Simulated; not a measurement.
# Preparing Li2Si2O5 (Ccc2) as a host crystal

Aim: the runs on the perfect crystal Li2Si2O5 (Ccc2) that a defect calculation needs first.

Program: an electronic-structure code. Level of theory: plane-wave PAW DFT, LDA; relaxation of the host's cell and atoms, in the first sound run; inputs show where later runs differ. Results are calculated unless marked as measured.

This is a report of a sequence of runs, with most program output left out.

### 1. The structure

Symmetry: Ccc2, No. 37, orthorhombic system. Conventional cell: a = 5.791 Å, b = 14.614 Å, c = 4.769 Å, α = 90.00°, β = 90.00°, γ = 90.00°. Nearest to Li lie 4 O at 1.92 to 2.04 Å. Nearest to Si lie 4 O at 1.58 to 1.65 Å. O has 1 Si at 1.58 Å and 3 Li at 1.92 to 1.94 Å nearest. O has 2 Si at 1.62 Å nearest. Nearest to O lie 2 Si at 1.65 Å and 1 Li at 2.04 Å. Farther neighbours and most contacts between anions are not listed.

### 2. Host cell relaxation

Lattice and positions are set free, within the symmetry that the program keeps.

The input, cell/input.yaml:

```yaml
crystal:
  lattice:
    - [2.8953785, -7.3067976, 0.0]
    - [2.8953785, 7.3067976, 0.0]
    - [0.0, 0.0, 4.7694786]
  atoms:
    - { symbol: Li, position: [0.79150227, 0.90585312, 0.40546761] }
    - { symbol: Li, position: [0.90585312, 0.79150227, 0.90546761] }
    - { symbol: Li, position: [0.09414688, 0.20849773, 0.90546761] }
    - { symbol: Li, position: [0.20849773, 0.09414688, 0.40546761] }
    - { symbol: Si, position: [0.50811691, 0.8032582, 0.90541859] }
    - { symbol: Si, position: [0.49188309, 0.1967418, 0.90541859] }
    - { symbol: Si, position: [0.1967418, 0.49188309, 0.40541859] }
    - { symbol: Si, position: [0.8032582, 0.50811691, 0.40541859] }
    - { symbol: O, position: [0.09732964, 0.23913393, 0.50201613] }
    - { symbol: O, position: [0.23913393, 0.09732964, 0.00201613] }
    - { symbol: O, position: [0.0, 0.5, 0.46364252] }
    - { symbol: O, position: [0.90267036, 0.76086607, 0.50201613] }
    - { symbol: O, position: [0.5, 0.0, 0.96364252] }
    - { symbol: O, position: [0.73209257, 0.45730299, 0.06894375] }
    - { symbol: O, position: [0.45730299, 0.73209257, 0.56894375] }
    - { symbol: O, position: [0.54269701, 0.26790743, 0.56894375] }
    - { symbol: O, position: [0.26790743, 0.54269701, 0.06894375] }
    - { symbol: O, position: [0.76086607, 0.90267036, 0.00201613] }
basis:
  ecutwfc: 420
  xc_grid: 2
hamiltonian:
  xc: lda
kpoints:
  mp_grid: { grid: [5, 5, 6] }
scf:
  occupations: { method: fixed }
  max_iter: 100
relax:
  f_tol: 0.005
  max_steps: 60
  cell: {}
output:
  forces: true
  stress: true
checkpoint:
  write: "../cell.run"
  compress: false
  write_wavefunctions: false
  write_every: 100000
```

Run with:

```
$ dft run input.yaml --threads 4 --pin off --max-ram 7536MiB --backend cpu --events-out ev --progress --plain --runs-dir out
```

The job ended after 63 s (4 threads of Intel Xeon Platinum 8488C (Sapphire Rapids), shared host; peak memory 0.8 GiB; 3.9 min of CPU time).

Step by step:

```
step  energy less that of the first step (eV)  largest force component (eV/Å)  pressure (GPa)  volume (Å³)
   1                                   0.0000                          0.1478           -2.42       201.81
   2                                  -0.0350                          0.0989           -1.30       199.80
   3                                  -0.0621                          0.0422            0.13       197.07
   4                                  -0.0634                          0.0711            0.19       196.87
   5                                  -0.0639                          0.0207            0.07       196.89
   6                                  -0.0640                          0.0045            0.00       196.90
   7                                  -0.0427                          0.0045           -0.19       196.90
   8                                  -0.0449                          0.0199            0.00       196.49
   9                                  -0.0450                          0.0029            0.00       196.48
 10*                                  -0.0428                          0.0030           -0.01       196.48
```

Relaxation steps marked * repeat the geometry before them on a plane-wave basis chosen anew for their cell, so energy and pressure can jump there. The log counts 2 steps on a newly chosen plane-wave basis, not all of them marked here; energy and pressure can jump at such steps.

The run keeps the 4 symmetry operations that it works with, so distortions that break them were not tested.

```csv
"conventional cell, symmetrised",before,after,change
a (Å),5.791,5.734,-1.0 %
b (Å),14.614,14.503,-0.8 %
c (Å),4.769,4.725,-0.9 %
volume (Å³/atom),11.21,10.92,-2.6 %
```

The atoms that moved most (Å, as changes of fractional coordinates times the final cell):

```csv
atom,dx,dy,dz,length
O17,-0.017,-0.016,-0.013,0.026
O14,0.017,0.016,-0.013,0.026
O16,-0.017,0.016,-0.013,0.026
O15,0.017,-0.016,-0.013,0.026
O9,-0.009,-0.010,0.011,0.017
O10,-0.009,0.010,0.011,0.017
O12,0.009,0.010,0.011,0.017
O18,0.009,-0.010,0.011,0.017
```

This step gave:

```yaml
pressure: -0.006791 GPa
```

The relaxation ends with a largest force component of 0.0030 eV/Å and a pressure of -0.01 GPa.

### 3. Primitive cell on a dense mesh

A dense mesh gives the host's converged energy, against which the supercell's sampling is tested.

This step: plane-wave PAW DFT, LDA; single point of the host's primitive cell on a dense mesh.

The input, dense/input.yaml:

```yaml
crystal:
  lattice:
    - [2.8672017899, -7.2513200368, 0.0]
    - [2.8672017899, 7.2513200368, 0.0]
    - [0.0, 0.0, 4.7250563771]
  atoms:
    - { symbol: Li, position: [0.7916651178, 0.9053281288, 0.4045939258] }
    - { symbol: Li, position: [0.9053281288, 0.7916651178, 0.9045939258] }
    - { symbol: Li, position: [0.0946718712, 0.2083348822, 0.9045939258] }
    - { symbol: Li, position: [0.2083348822, 0.0946718712, 0.4045939258] }
    - { symbol: Si, position: [0.5096643962, 0.8039232605, 0.9055317675] }
    - { symbol: Si, position: [0.4903356038, 0.1960767395, 0.9055317675] }
    - { symbol: Si, position: [0.1960767395, 0.4903356038, 0.4055317675] }
    - { symbol: Si, position: [0.8039232605, 0.5096643962, 0.4055317675] }
    - { symbol: O, position: [0.0963960225, 0.2368899984, 0.5044322145] }
    - { symbol: O, position: [0.2368899984, 0.0963960225, 0.0044322145] }
    - { symbol: O, position: [0.0, 0.5, 0.4656443269] }
    - { symbol: O, position: [0.9036039775, 0.7631100016, 0.5044322145] }
    - { symbol: O, position: [0.5, 0.0, 0.9656443269] }
    - { symbol: O, position: [0.7339365341, 0.4613245752, 0.0662872688] }
    - { symbol: O, position: [0.4613245752, 0.7339365341, 0.5662872688] }
    - { symbol: O, position: [0.5386754248, 0.2660634659, 0.5662872688] }
    - { symbol: O, position: [0.2660634659, 0.5386754248, 0.0662872688] }
    - { symbol: O, position: [0.7631100016, 0.9036039775, 0.0044322145] }
basis:
  ecutwfc: 420
  xc_grid: 2
hamiltonian:
  xc: lda
kpoints:
  mp_grid: { grid: [5, 5, 6] }
scf:
  occupations: { method: fermi_dirac, width: 0.01 }
  max_iter: 80
```

Wall time 7.8 s (4 threads); peak memory 0.74 GiB.

### 4. Self-consistent run

This step: plane-wave PAW DFT, LDA; single point of the defect-free supercell, a test of its k-points.

System of this step: Li2Si2O5 (Ccc2). The cell holds 72 atoms: 16 Li, 16 Si and 40 O. Cell: a = 9.450 Å, b = 11.469 Å, c = 7.798 Å, α = 111.6°, β = 90.0°, γ = 90.0°.

The input, pristine.sampling/input.yaml:

```yaml
crystal:
  lattice:
    - [0.0, 0.0, 9.4501127542]
    - [-11.4688071595, 0.0, 0.0]
    - [2.8672017899, -7.2513200368, 0.0]
  atoms:
    - { symbol: Li, position: [0.2022969629, 0.0473359356, 0.886336989] }
    - { symbol: Li, position: [0.4522969629, 0.1041674411, 0.113663011] }
    - { symbol: Li, position: [0.4522969629, 0.3958325589, 0.886336989] }
    - { symbol: Li, position: [0.2022969629, 0.4526640644, 0.113663011] }
    - { symbol: Si, position: [0.4527658838, 0.0980383698, 0.7057411357] }
    - { symbol: Si, position: [0.4527658838, 0.4019616302, 0.2942588643] }
    - { symbol: Si, position: [0.2027658837, 0.2548321981, 0.7057411357] }
    - { symbol: Si, position: [0.2027658837, 0.2451678019, 0.2942588643] }
[... 60 atom lines left out ...]
    - { symbol: O, position: [0.7831436344, 0.633031733, 0.7273880411] }
    - { symbol: O, position: [0.7831436344, 0.866968267, 0.2726119589] }
    - { symbol: O, position: [0.5331436344, 0.7306622876, 0.7273880411] }
    - { symbol: O, position: [0.5022161072, 0.5481980112, 0.8595060241] }
basis:
  ecutwfc: 420
  xc_grid: 2
hamiltonian:
  xc: lda
kpoints:
  mp_grid: { grid: [1, 1, 1] }
scf:
  occupations: { method: fermi_dirac, width: 0.01 }
  max_iter: 80
```

The job ended after 2.9 s (4 threads; peak memory 0.86 GiB; 9.6 s of CPU time).

Numbers from this step:

```
energy over dense mesh : 0.002229 eV/atom
```

### 5. Defect free supercell relaxed from its symmetric sites

This cell, the one that will hold the defects, is built from the relaxed host. Its coarser k-points can move the atoms a little, so it is relaxed from the symmetric sites, as the reference for the test of stability.

This step: plane-wave PAW DFT, LDA; relaxation of the defect-free supercell from its symmetric sites.

pristine.symmetric/input.yaml, as its differences from pristine.sampling/input.yaml of step 4:

```diff
@@ -88 +88,12 @@
   max_iter: 80
+output:
+  forces: true
+relax:
+  f_tol: 0.01
+  max_steps: 60
+  escape_saddle: false
+checkpoint:
+  write: "../pristine.symmetric.run"
+  compress: false
+  write_wavefunctions: false
+  write_every: 100000
```

It took 12 s on 4 threads; peak memory 0.89 GiB; 40 s of CPU time.

Relaxation path:

```csv
step,energy less that of the first step (eV),largest force component (eV/Å)
1,0.0000,0.0707
2,-0.0015,0.0471
3,-0.0036,0.0157
4,-0.0037,0.0119
5,-0.0039,0.0069
```

Forces are held to the 8 operations that the run works with; a distortion that breaks them can't arise in this run.

The atoms that moved most (Å):

```csv
atom,dx,dy,dz,length
O64,0.013,0.007,0.002,0.015
O72,-0.013,-0.007,0.002,0.015
O28,0.013,0.007,0.002,0.015
O36,-0.013,-0.007,0.002,0.015
O54,-0.013,-0.007,0.002,0.015
O18,-0.013,-0.007,0.002,0.015
O46,0.013,0.007,0.002,0.015
O10,0.013,0.007,0.002,0.015
```

### 6. Defect free supercell relaxed from displaced atoms

This step: plane-wave PAW DFT, LDA; relaxation of the defect-free supercell from random displacements, a test of the host's stability.

pristine.rattled/input.yaml, as its differences from pristine.symmetric/input.yaml of step 5:

```diff
@@ -92,6 +92,6 @@
   f_tol: 0.01
-  max_steps: 60
-  escape_saddle: false
+  max_steps: 120
+  random_displacement: { amplitude: 0.08, seed: 57 }
 checkpoint:
-  write: "../pristine.symmetric.run"
+  write: "../pristine.rattled.run"
   compress: false
```

Wall time 22 s (4 threads); peak memory 0.91 GiB; 73 s of CPU time.

The steps of the relaxation:

| step | energy less that of the first step (eV) | largest force component (eV/Å) |
| --- | --- | --- |
| 1 | 0.0000 | 7.6420 |
| 2 | -2.9441 | 4.1926 |
| 3 | -5.0713 | 0.1358 |
| 4 | -5.0977 | 0.0579 |
| 5 | -4.9977 | 0.2404 |
| 6 | -5.0988 | 0.0138 |
| 7 | -5.0990 | 0.0078 |

Relaxation step 5 was tried and not accepted.

The atoms that moved most (Å, from the sites as typed, ahead of the random displacement, the mean shift of all atoms taken out):

```csv
atom,dx,dy,dz,length
O46,0.014,0.008,0.002,0.016
O54,-0.013,-0.007,0.002,0.015
O18,-0.013,-0.008,0.002,0.015
O10,0.013,0.007,0.002,0.015
O64,0.013,0.007,0.002,0.015
O72,-0.013,-0.007,0.001,0.015
O36,-0.013,-0.006,0.002,0.014
O28,0.012,0.006,0.001,0.014
```

The relaxation ends 71 meV an atom lower than the displaced start, with a largest force component of 0.0078 eV/Å.

### 7. Results

- primitive cell vectors, lengths: 7.798, 7.798, 4.725 Å
- supercell relaxed in its symmetry less the displaced and relaxed one: 0.000 eV
- energy an atom at the zone centre alone less that on the dense mesh: 0.002 eV

**Reading.** Step 2: The cell shrank by 2.6 % in volume. Step 2: First to last step the energy falls by 0.043 eV, across changes of basis; the largest move, 0.026 Å, is that of O17 and 3 other atoms alike. Step 6: The energy fell by 5.099 eV from the randomly displaced start; against the sites as typed, O46 ends farthest off, by 0.02 Å, once the mean shift is taken out. The displaced cell ends within 0.01 eV of the symmetric one relaxed in its symmetry, so no lower structure shows in this supercell. All at zero temperature.

[Logs are printed without paths, hosts, clocks, repeated set-up lines and the standing remarks that a program may print on its own settings, such as how far it seeks lower states.]

[Hosts, paths, dates, database ids (printed as entryN), source tags and the programs' standing remarks are cut or masked in the printed files.]

[Runs of the host that timed out are not shown.]

[For some hosts the program warned that the k-mesh of the response run may be too coarse for force constants and the static dielectric constant; such warnings are not always shown.]
